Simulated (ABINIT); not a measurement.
# TlBr (Pm-3m): G0W0 with ABINIT, start to end, part 2 of 3

How does a plane-wave GW calculation on TlBr (Pm-3m) run from the first input to the gap?

ABINIT 10.8.3; PBE and many-body steps on it, plane waves. Known limits of the many-body steps: not at the basis limit; no spin-orbit coupling; coarse k mesh.

So far. Step 2 (Ground state): The gap is direct, at (0.500, 0.000, 0.000).

## 3. Bands along the symmetry lines

Level of this step: DFT, PBE, plane waves, norm-conserving pseudopotentials (ABINIT).

The cheap functional maps the bands first; the places of the edges decide which points the dearer methods must see.

The input, run.abi:

```
acell 3*1.0 Angstrom
rprim 
  3.980000000000 0.000000000000 0.000000000000
  0.000000000000 3.980000000000 0.000000000000
  0.000000000000 0.000000000000 3.980000000000
ntypat 2
znucl 81 35
natom 2
typat 1 2
xred 
  0.000000000000 0.000000000000 0.000000000000
  0.500000000000 0.500000000000 0.500000000000
pp_dirpath "pseudos"
pseudos "Tl.upf, Br.upf"
ecut 34
iscf -2
irdden 1
kptopt 0
nkpt 50
kpt 
  0.00000000 0.00000000 0.00000000
  0.00000000 0.06250000 0.00000000
  0.00000000 0.12500000 0.00000000
  0.00000000 0.18750000 0.00000000
  0.00000000 0.25000000 0.00000000
  0.00000000 0.31250000 0.00000000
  0.00000000 0.37500000 0.00000000
  0.00000000 0.43750000 0.00000000
  0.00000000 0.50000000 0.00000000
  0.06250000 0.50000000 0.00000000
  0.12500000 0.50000000 0.00000000
  0.18750000 0.50000000 0.00000000
  0.25000000 0.50000000 0.00000000
  0.31250000 0.50000000 0.00000000
  0.37500000 0.50000000 0.00000000
  0.43750000 0.50000000 0.00000000
  0.50000000 0.50000000 0.00000000
  0.43750000 0.43750000 0.00000000
  0.37500000 0.37500000 0.00000000
  0.31250000 0.31250000 0.00000000
  0.25000000 0.25000000 0.00000000
  0.18750000 0.18750000 0.00000000
  0.12500000 0.12500000 0.00000000
  0.06250000 0.06250000 0.00000000
  0.00000000 0.00000000 0.00000000
  0.06250000 0.06250000 0.06250000
  0.12500000 0.12500000 0.12500000
  0.18750000 0.18750000 0.18750000
  0.25000000 0.25000000 0.25000000
  0.31250000 0.31250000 0.31250000
  0.37500000 0.37500000 0.37500000
  0.43750000 0.43750000 0.43750000
  0.50000000 0.50000000 0.50000000
  0.43750000 0.50000000 0.43750000
  0.37500000 0.50000000 0.37500000
  0.31250000 0.50000000 0.31250000
  0.25000000 0.50000000 0.25000000
  0.18750000 0.50000000 0.18750000
  0.12500000 0.50000000 0.12500000
  0.06250000 0.50000000 0.06250000
  0.00000000 0.50000000 0.00000000
  0.50000000 0.50000000 0.50000000
  0.50000000 0.50000000 0.43750000
  0.50000000 0.50000000 0.37500000
  0.50000000 0.50000000 0.31250000
  0.50000000 0.50000000 0.25000000
  0.50000000 0.50000000 0.18750000
  0.50000000 0.50000000 0.12500000
  0.50000000 0.50000000 0.06250000
  0.50000000 0.50000000 0.00000000
istwfk *1
nband 26
nbdbuf 2
tolwfr 1e-08
nstep 40
prtwf 0
prtvol 0
indata_prefix "in"
outdata_prefix "out"
tmpdata_prefix "tmp"
```

On the command line:

```sh
$ OMP_NUM_THREADS=1 mpirun -n 4 abinit run.abi > log
```

Numbers of over 12 decimals in the logs are rounded to 6 here.

The program printed:

```text
.Version 10.8.3 of ABINIT. v10.8.2 released Aug 2026.

 Symmetries : space group Pm -3 m (#221); Bravais cP (primitive cubic)
[... echo of the input left out ...]
== DATASET  1 ==================================================================
-   mpi_nproc: 4, omp_nthreads: 1 (-1 if OMP is not activated)

--- !DatasetInfo
iteration_state: {dtset: 1, }
dimensions: {natom: 2, nkpt: 50, mband: 26, nsppol: 1, nspinor: 1, nspden: 1, mpw: 4068, }
cutoff_energies: {ecut:  34.0, pawecutdg:  -1.0, }
electrons: {nelect:   3.80000000E+01, charge:   0.00000000E+00, occopt:   1.00000000E+00, tsmear:   1.00000000E-02, }

 Real(R)+Recip(G) space primitive vectors, cartesian coordinates (Bohr,Bohr^-1):
 R(1)=  7.5211100  0.0000000  0.0000000  G(1)=  0.1329591  0.0000000  0.0000000
 R(2)=  0.0000000  7.5211100  0.0000000  G(2)=  0.0000000  0.1329591  0.0000000
 R(3)=  0.0000000  0.0000000  7.5211100  G(3)=  0.0000000  0.0000000  0.1329591
 Unit cell volume ucvol=  4.2544735E+02 bohr^3
 Angles (23,13,12)=  9.00000000E+01  9.00000000E+01  9.00000000E+01 degrees

 getcut: wavevector=  0.0000  0.0000  0.0000  ngfft=  40  40  40
         ecut(hartree)=     34.000   => boxcut(ratio)=   2.02616

--- Pseudopotential description ------------------------------------------------
- Tl Generated using ONCVPSP code by D. R. Hamann
- 81.00000  21.00000  220201                  znucl, zion, pspdat
12 -101130 3 -1 2026                          pspcod,pspxc,lmax,lloc,mmax
     nproj     2     2     2     1
  pspatm : epsatm=   25.91746799
         --- l  ekb(1:nproj) -->
             0   15.652818    1.765788
             1    7.550351    1.235040
             2    3.870454    0.539641
             3    7.670230
 pspatm: atomic psp has been read  and splines computed

- Br Generated using ONCVPSP code by D. R. Hamann
- 35.00000  17.00000  171031                  znucl, zion, pspdat
12 -101130 2 -1 1098                          pspcod,pspxc,lmax,lloc,mmax
     nproj     2     2     2     0
  pspatm : epsatm=   32.00824270
         --- l  ekb(1:nproj) -->
[...]
pspatm: atomic psp has been read  and splines computed

--------------------------------------------------------------------------------

================================================================================
 prteigrs : about to open file out_EIG
 Non-SCF case, kpt    1 (  0.00000  0.00000  0.00000), residuals and eigenvalues=
  5.05E-09  2.85E-09  3.17E-09  7.59E-09  2.13E-09  4.49E-09  7.16E-09  1.18E-09
  4.45E-09  5.03E-09  1.44E-09  5.18E-09  4.48E-09  7.27E-09  4.97E-09  3.92E-09
  2.69E-09  4.78E-09  9.86E-09  4.32E-09  8.67E-09  3.03E-09  7.12E-09  6.64E-09
  1.83E-06  5.19E-07
 -4.4699E+00 -2.4528E+00 -2.4528E+00 -2.4528E+00 -2.0452E+00 -2.0452E+00
 -2.0452E+00 -2.0452E+00 -2.0452E+00 -3.6422E-01 -2.3094E-01 -2.3094E-01
 -2.2448E-01 -2.2448E-01 -2.2448E-01 -3.0160E-02  9.2786E-02  9.2786E-02
[...]
5.5074E-01  6.3585E-01
 Non-SCF case, kpt    2 (  0.00000  0.06250  0.00000), residuals and eigenvalues=
[...]
Non-SCF case, kpt    3 (  0.00000  0.12500  0.00000), residuals and eigenvalues=
[...]
Non-SCF case, kpt   49 (  0.50000  0.50000  0.06250), residuals and eigenvalues=
[...]
Non-SCF case, kpt   50 (  0.50000  0.50000  0.00000), residuals and eigenvalues=
[...]
-2.2607E-01 -2.2462E-01 -2.2258E-01  2.9607E-03  3.3068E-02  3.3068E-02
  1.1421E-01  3.1966E-01  3.1966E-01  4.1216E-01  4.2356E-01  5.2094E-01
[...]
--- !ResultsGS
iteration_state: {dtset: 1, }
comment   : Summary of ground state results
lattice_vectors:
- [  7.5211100,   0.0000000,   0.0000000, ]
- [  0.0000000,   7.5211100,   0.0000000, ]
- [  0.0000000,   0.0000000,   7.5211100, ]
lattice_lengths: [   7.52111,    7.52111,    7.52111, ]
lattice_angles: [ 90.000,  90.000,  90.000, ] # degrees, (23, 13, 12)
lattice_volume:   4.2544735E+02
convergence: {deltae:  0.000E+00, res2:  0.000E+00, residm:  9.991E-09, diffor:  0.000E+00, }
etotal    :  -3.26493467E+02
entropy   :   0.00000000E+00
fermie    :   1.40602578E-01
cartesian_stress_tensor: null
pressure_GPa: null
xred      :
- [  0.0000E+00,   0.0000E+00,   0.0000E+00, Tl]
- [  5.0000E-01,   5.0000E-01,   5.0000E-01, Br]
cartesian_forces: null
force_length_stats: {min: null, max: null, mean: null, }

 Integrated electronic density in atomic spheres:
 ------------------------------------------------
 Atom  Sphere_radius  Integrated_density
[...]
================================================================================

 ----iterations are completed or convergence reached----

 Mean square residual over all n,k,spin=   52.140E-10; max=  99.907E-10
 reduced coordinates (array xred) for    2 atoms
       0.000000000000      0.000000000000      0.000000000000
       0.500000000000      0.500000000000      0.500000000000

 cartesian coordinates (angstrom) at end:
    1      0.000000     0.000000     0.000000
    2      1.990000     1.990000     1.990000
 length scales=  1.889726125908  1.889726125908  1.889726125908 bohr
              =  1.000000000000  1.000000000000  1.000000000000 angstroms
 prteigrs : about to open file out_EIG
 Eigenvalues (hartree) for nkpt=  50  k points:
 kpt#   1, nband= 26, wtk=  1.00000, kpt=  0.0000  0.0000  0.0000 (reduced coord)
[...]
kpt#   2, nband= 26, wtk=  1.00000, kpt=  0.0000  0.0625  0.0000 (reduced coord)
[...]
kpt#   3, nband= 26, wtk=  1.00000, kpt=  0.0000  0.1250  0.0000 (reduced coord)
[...]
kpt#  49, nband= 26, wtk=  1.00000, kpt=  0.5000  0.5000  0.0625 (reduced coord)
[...]
0.53178    0.54035
 kpt#  50, nband= 26, wtk=  1.00000, kpt=  0.5000  0.5000  0.0000 (reduced coord)
[...]
-2.04516   -0.35139   -0.22828   -0.22607   -0.22607   -0.22462   -0.22258    0.00296
   0.03307    0.03307    0.11421    0.31966    0.31966    0.41216    0.42356    0.52094
   0.52729    0.52729

== END DATASET(S) ==============================================================
================================================================================

 -outvars: echo values of variables after computation  --------
            nband          26
             nkpt          50
          spgroup         221
 [... the other variables as echoed above ...]

 Calculation completed.
```

Run time: 26 s. Hardware: 4 MPI ranks of Intel Xeon Platinum 8375C at 2.90GHz (Ice Lake), shared host; peak memory 0.36 GiB.

This step gave:

```
gap                        : 1.863 eV
k of the valence top       : 0, 0.5, 0
k of the conduction bottom : 0, 0.5, 0
least direct gap           : 1.863 eV
```

The gap is 1.863 eV, as in the run before at this level.

The electronic bands at the labelled points (eV, zero at the top of the highest filled band):

```
    point  band 16  band 17  band 18  band 19  band 20  band 21  band 22  band 23
        Γ    -4.65    -1.30    -1.30    -1.30     7.02     7.02     7.23     7.23
  halfway    -5.10    -1.07    -1.07    -0.92     4.08     6.49     6.49     7.40
        X    -5.53    -0.80    -0.80     0.00     1.86     5.77     5.77     8.02
  halfway    -4.99    -2.10    -1.12    -0.76     3.40     5.11     6.39     8.68
        M    -3.75    -2.93    -2.93    -0.72     4.87     4.87     7.39     7.70
  halfway    -4.98    -2.18    -0.92    -0.37     3.63     5.45     6.50     8.65
        Γ    -4.65    -1.30    -1.30    -1.30     7.02     7.02     7.23     7.23
  halfway    -4.73    -1.84    -1.84    -0.57     4.45     4.45     4.91     9.99
        R    -2.75    -1.92    -1.92    -1.92     2.15     2.15     2.15    12.81
  halfway    -4.47    -2.07    -1.43    -1.39     3.49     3.64     5.83     9.76
        X    -5.53    -0.80    -0.80     0.00     1.86     5.77     5.77     8.02
jump to R    -2.75    -1.92    -1.92    -1.92     2.15     2.15     2.15    12.81
  halfway    -3.34    -2.49    -2.49    -1.38     3.42     3.42     4.13     9.71
        M    -3.75    -2.93    -2.93    -0.72     4.87     4.87     7.39     7.70
```

The electronic bands as a text plot (rows in eV, shown from -8.0 to 7.2 only):

```
    6.9 |+++         +  +++   +++++                             +
    6.3 |+  +++    ++      +++ +++ +++               ++++      +
    5.6 | +    ++++         ++++                    +   ++
    5.0 |  +       +++++++++         ++++++           ++      + +
    4.4 |   +        +  ++    +         ++        ++ +       + +
    3.7 |                 ++++            +++    +  +         +
    3.1 |    +     ++                      ++    +++ +++    ++
    2.5 |     +   +                          +  ++      + ++
    1.8 |      +++                            ++         +
    1.2 |
    0.6 |
   -0.1 |      ****         **        **                **
   -0.7 |   ********************     *  **           *****     **
   -1.3 |****     * *     *   ********    *       ******    ***
   -2.0 |          ***      ***       ****************    **
   -2.6 |            ** ****                  ***         * *****
   -3.2 |              *                     *   *         ****
   -3.9 |             ****                 **     **           **
   -4.5 |**          *    *     *****   ***         *
   -5.1 |  ****   ***      *****     ***             ***
   -5.8 |      ***                                      **
   -6.4 |
   -7.0 |
   -7.7 |
         Γ      X      M          Γ            R        X|R     M
```

## 4. Empty states on the mesh, 4×4×4 mesh, 170 bands

The sums over transitions need many empty states on a uniform mesh; this step solves for them.

The input, run.abi:

```
acell 3*1.0 Angstrom
rprim 
  3.980000000000 0.000000000000 0.000000000000
  0.000000000000 3.980000000000 0.000000000000
  0.000000000000 0.000000000000 3.980000000000
ntypat 2
znucl 81 35
natom 2
typat 1 2
xred 
  0.000000000000 0.000000000000 0.000000000000
  0.500000000000 0.500000000000 0.500000000000
pp_dirpath "pseudos"
pseudos "Tl.upf, Br.upf"
ecut 34
ngkpt 4 4 4
nshiftk 1
shiftk 0 0 0
kptopt 1
chksymbreak 0
irdden 1
istwfk *1
nband 170
prtvol 0
optdriver 6
gwr_task "HDIAGO"
paral_kgb 0
occopt 1
indata_prefix "in"
outdata_prefix "out"
tmpdata_prefix "tmp"
```

The program printed:

```text
[banner, memory and clock lines left out]
.Version 10.8.3 of ABINIT. v10.8.2 released Aug 2026.

 Symmetries : space group Pm -3 m (#221); Bravais cP (primitive cubic)
[... echo of the input left out ...]
== DATASET  1 ==================================================================
-   mpi_nproc: 4, omp_nthreads: 1 (-1 if OMP is not activated)

--- !DatasetInfo
iteration_state: {dtset: 1, }
dimensions: {natom: 2, nkpt: 10, mband: 170, nsppol: 1, nspinor: 1, nspden: 1, mpw: 4068, }
cutoff_energies: {ecut:  34.0, pawecutdg:  -1.0, }
electrons: {nelect:   3.80000000E+01, charge:   0.00000000E+00, occopt:   1.00000000E+00, tsmear:   1.00000000E-02, }

.Using double precision arithmetic; gwpc =  8

- Reading GS density from: in_DEN

--- Pseudopotential description ------------------------------------------------
- Tl Generated using ONCVPSP code by D. R. Hamann
- 81.00000  21.00000  220201                  znucl, zion, pspdat
12 -101130 3 -1 2026                          pspcod,pspxc,lmax,lloc,mmax
     nproj     2     2     2     1
  pspatm : epsatm=   25.91746799
         --- l  ekb(1:nproj) -->
             0   15.652818    1.765788
             1    7.550351    1.235040
             2    3.870454    0.539641
             3    7.670230
 pspatm: atomic psp has been read  and splines computed

- Br Generated using ONCVPSP code by D. R. Hamann
- 35.00000  17.00000  171031                  znucl, zion, pspdat
12 -101130 2 -1 1098                          pspcod,pspxc,lmax,lloc,mmax
     nproj     2     2     2     0
  pspatm : epsatm=   32.00824270
         --- l  ekb(1:nproj) -->
             0    8.479780    0.885943
             1    5.489786    0.992404
             2   -9.090900   -4.055053
 pspatm: atomic psp has been read  and splines computed

   2.20117701E+03                                ecore*ucvol(ha*bohr**3)

 Total charge density [el/Bohr^3]
)     Maximum=    2.4070E+00  at reduced coord.    0.5250    0.5500    0.5750
)     Minimum=    7.9497E-04  at reduced coord.    0.5000    0.5000    0.5000
   Integrated=    3.8000E+01

 === KS gaps after direct diagonalization ===
 Direct band gap semiconductor
 Fundamental gap:     1.862 (eV)
   VBM:     3.826 (eV) at k: [ 5.0000E-01,  0.0000E+00,  0.0000E+00]
   CBM:     5.688 (eV) at k: [ 5.0000E-01,  0.0000E+00,  0.0000E+00]
 Direct gap:         1.862 (eV) at k: [ 5.0000E-01,  0.0000E+00,  0.0000E+00]

== END DATASET(S) ==============================================================

 -outvars: echo values of variables after computation  --------
           etotal      0.0000000000E+00
            nband         170
             nkpt          10
          spgroup         221
 [... the other variables as echoed above ...]

 Calculation completed.
```

The job ended after 1.8 min (4 MPI ranks; peak memory 3.7 GiB).

Numbers from this step:

| Property | Result |
| --- | --- |
| gap | 1.862 eV |
| k of the valence top | 0.5, 0, 0 |
| k of the conduction bottom | 0.5, 0, 0 |
| least direct gap | 1.862 eV |
| k points computed | 10 |
| lowest point of the top converged band, above the valence top | 91.5105 eV |

On this mesh the gap is 1.862 eV.

## 5. Screening, 4×4×4 mesh, 162 bands, screening to 163.3 eV

The RPA dielectric matrix is built and inverted for each q.

This step: RPA screening on PBE, plane waves, norm-conserving pseudopotentials.

run.abi: that of step 4 with these lines changed.

```diff
@@ -20,10 +20,11 @@
 chksymbreak 0
-irdden 1
 istwfk *1
-nband 170
-prtvol 0
-optdriver 6
-gwr_task "HDIAGO"
-paral_kgb 0
 occopt 1
+irdwfk 1
+optdriver 3
+nband 162
+ecuteps 6
+inclvkb 2
+awtr 1
+symchi 1
 indata_prefix "in"
```

The program printed:

```text
.Version 10.8.3 of ABINIT. v10.8.2 released Aug 2026.

 Symmetries : space group Pm -3 m (#221); Bravais cP (primitive cubic)
[... echo of the input left out ...]
== DATASET  1 ==================================================================
-   mpi_nproc: 4, omp_nthreads: 1 (-1 if OMP is not activated)

--- !DatasetInfo
iteration_state: {dtset: 1, }
dimensions: {natom: 2, nkpt: 10, mband: 162, nsppol: 1, nspinor: 1, nspden: 1, mpw: 4068, }
cutoff_energies: {ecut:  34.0, pawecutdg:  -1.0, }
electrons: {nelect:   3.80000000E+01, charge:   0.00000000E+00, occopt:   1.00000000E+00, tsmear:   1.00000000E-02, }

 SCREENING: Calculation of the susceptibility and dielectric matrices

 Based on a program developped by R.W. Godby, V. Olevano, G. Onida, and L. Reining.
 Incorporated in ABINIT by V. Olevano, G.-M. Rignanese, and M. Torrent.
.Using double precision arithmetic ; gwpc =  8

[... cell and pseudopotentials left out ...]
--------------------------------------------------------------------------------

 ==== K-mesh for the wavefunctions ====
 Number of points in the irreducible wedge :    10
[... list of points left out ...]
 Together with 48 symmetry operations and time-reversal symmetry
 yields    64 points in the full Brillouin Zone.

 ==== Q-mesh for the screening function ====
 Number of points in the irreducible wedge :    10
[... list of points left out ...]
 Together with 48 symmetry operations and time-reversal symmetry
 yields    64 points in the full Brillouin Zone.

 setmesh: FFT mesh size selected  =    27x   27x   27
          total number of points  =        19683

 vcoul_init : cutoff-mode = AUXILIARY_FUNCTION
 q-points for optical limit:   1
     1)      0.000010    0.000020    0.000030

- screening: taking advantage of time-reversal symmetry
- Maximum band index for partially occupied states nbvw = 19
- Remaining bands to be divided among processors   nbcw = 143
- Number of bands treated by each node ~35

 Number of electrons calculated from density =   38.0000; Expected =   38.0000
 average of density, n =  0.089318
 r_s =    1.3878
 omega_plasma =   28.8287 [eV]

 calculating chi0 at frequencies [eV] :
  1    0.000000E+00    0.000000E+00
  2    0.000000E+00    2.882866E+01

--------------------------------------------------------------------------------
  q-point number  1        q = ( 0.000000, 0.000000, 0.000000) [r.l.u.]
--------------------------------------------------------------------------------
[... chi0 elements left out ...]
 For q-point:  0.000010 0.000020 0.000030
  dielectric constant =   6.5225
  dielectric constant without local fields =   7.5462

  Average fulfillment of the sum rule on Im[epsilon] for q-point    1 :     73.85  [%]
[... wings left out ...]
  q-point number  2        q = ( 0.250000, 0.000000, 0.000000) [r.l.u.]
--------------------------------------------------------------------------------
[... chi0 elements left out ...]
  Average fulfillment of the sum rule on Im[epsilon] for q-point    2 :     85.98  [%]

 [... 8 further q-points ...]
```

Wall time 85 s (4 MPI ranks); peak memory 1.2 GiB.

This step gave:

```
ε∞ with local fields, on this mesh, along the program's q direction : 6.522
the same without local fields                                       : 7.546
plasma frequency                                                    : 28.83 eV
plane waves in the screening matrix                                 : 305
```

Local fields lower ε∞ by 14 %. On a Γ-centred mesh this coarse the value itself is usually too large, while a short band sum pulls it down.

(Part 2 of 3 ends here.)

[Paths, hosts, dates, memory and timing lines, banners, echoed tables and standing remarks are left out of the program output.]

[Logs are printed without paths, hosts, clocks, repeated set-up lines and the standing remarks that a program may print on its own settings, such as how far it seeks lower states.]

[Runs of the session that timed out or met a known fault of the program may be left out.]

[Hosts, paths, dates, database ids (printed as entryN), source tags and the programs' standing remarks are cut or masked in the printed files.]

[G0W0 gaps are taken among the corrected bands and points alone; a level outside them can change the order at an edge.]

[Where the unnamed code stands beside ABINIT at settings called matched, ABINIT's density can come from a denser mesh and the files from another edition; pairs whose starting gaps differed by over 0.03 eV were left out, so agreement reads better than it is.]
